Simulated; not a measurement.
# C (Diamond): gap against volume, fitted and tested on a withheld row

System: C (Diamond), 2 C in the cell, space group Fd-3m. From the study “C (Diamond): band edges against volume”.

Method: DFT r2SCAN, scalar-relativistic, plane waves, PAW; PAW set soft_1. Settings shared by all rows: cutoff 500 eV, 8×8×8 k-mesh, Gaussian occupations, smearing width 0.01 eV, PAW set soft 1. A parabola through the 5 volumes nearest rest with the conduction minimum at Γ–X gives dE_g/dlnV = -2.36 eV at V/V0 = 1, and the pressures give a bulk modulus of 451 GPa there, so the gap moves by 5 meV/GPa. Semilocal functionals usually give gaps that are too small, and light masses that are too light along with them. Without spin–orbit coupling the valence top is threefold; the coupling would split off one band and change the heavy-hole masses.

Each row is one run; the cell is scaled evenly and the fractional positions agree within 0.0002.

Results; the value marked ? is withheld (times on 4 threads of Arm Neoverse V2, shared host):

```csv
volume (Å³/atom),gap (eV),time
4.9642,4.6700,0.46 s
5.1334,4.5868,0.47 s
5.3027,4.5077,0.45 s
5.4155,?,0.46 s
5.5283,4.4077,0.47 s
5.6411,4.3599,0.48 s
5.7539,4.3135,0.48 s
5.8668,4.2682,0.47 s
5.9796,4.2242,0.47 s
```

Q: Fit the rows given and predict the gap at volume = 5.4155 Å³/atom.

**Law.** While the same band edges bound the gap, it moves smoothly with the deformation; a parabola in u = ln(V/5.5283) holds the slope and its change. In symbols, E_g = c0 + c1 u + c2 u², with gap in eV.

**Fit.** Least squares on 8 rows gives c0 = 4.4077, c1 = -2.379 and c2 = 0.532079.

```csv
volume (Å³/atom),u,computed,fit,computed − fit
4.9642,-0.10763,4.6700,4.66991,0.00009
5.1334,-0.074112,4.5868,4.58694,-0.00014
5.3027,-0.041664,4.5077,4.50774,-0.00004
5.5283,0,4.4077,4.40770,0.00000
5.6411,0.020199,4.3599,4.35986,0.00004
5.7539,0.039998,4.3135,4.31340,0.00010
5.8668,0.059429,4.2682,4.26820,0.00000
5.9796,0.078473,4.2242,4.22429,-0.00009
```

The slope at u = 0 is -2.38 eV per unit of ln V, the volume deformation potential of the gap.

**Prediction.** At volume = 5.4155 Å³/atom, u = -0.020615, so the law predicts 4.45697 eV. The computed value is 4.4570 eV, within one unit of its last digit of the prediction. The row lies between fitted rows, so this is an interpolation. The miss is of the size of the rounding of the printed values.

[Launcher and loader lines and one remark on files are left out of these logs.]

[Logs are printed without paths, hosts, clocks, repeated set-up lines and the standing remarks that a program may print on its own settings, such as how far it seeks lower states.]

[Hosts, paths, dates, database ids (printed as entryN), source tags and the programs' standing remarks are cut or masked in the printed files.]
